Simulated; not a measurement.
Entries from a set of simulations; values are calculated unless marked as measured.

## Liquid Al2O3 at 2400 K (135 atoms): cheaper and dearer calculations compared

The cell holds 135 atoms: 54 Al and 81 O. Its edges and angles: a = 11.608 Å, b = 11.608 Å, c = 11.608 Å, α = 90.0°, β = 90.0°, γ = 90.0°. 135 atoms (54 Al, 81 O) placed at random at 2.92 g/cm^3, melted at 4500 K for 20 ps at fixed volume with the Morse and Coulomb pair potential with partial charges (Pedone, Malavasi, Menziani, Cormack and Segre, J. Phys. Chem. B 110, 11780 (2006)). Snapshot at the end of a hold of 20 ps at 2400 K and fixed volume. The density is a measured one.

* method: Kohn-Sham DFT, PBE, PAW (set soft_2), plane waves (and 3 further levels or steps)
* program: unnamed code
* settings of one run: cutoff 420 eV, 1×1×1 k-mesh, Fermi-Dirac occupations, smearing width 0.207 eV, threads 8, repeats 1×1×1
* cost: 7 runs, 7.6 min in all on 8 threads of Intel Xeon Platinum 8488C (Sapphire Rapids), shared host (the runs of this entry)
* notes: One k-point samples the zone, so gaps and level spacings can miss the band edges. The pressure of 7.4 GPa is that of one thermal frame, in which the classical model’s bond lengths enter as well as the volume, without the kinetic term. Only the Γ point is sampled in the main run, in a cell whose shortest periodic width is 12 Å.
* free energy per atom: -556.3458 eV/atom
* pressure: 7.382 GPa
* r.m.s. force component: 2.475 eV/Å
* spacing of highest filled and lowest empty level: 1.273 eV
* wall time of the 7 DFT runs: 7.6 min

Tightening the reference moves its forces by 0.035 % with a cutoff of 500 eV and 0.44 % with the k-mesh 2×2×2, within the tolerance. Among the changes of functional, dispersion, potentials or spin set against this reference, functional PBE0 moves the forces most, by 176 meV/Å r.m.s. (7.1 %).

[Hosts, paths, dates, database ids (printed as entryN), source tags and the programs' standing remarks are cut or masked in the printed files.]
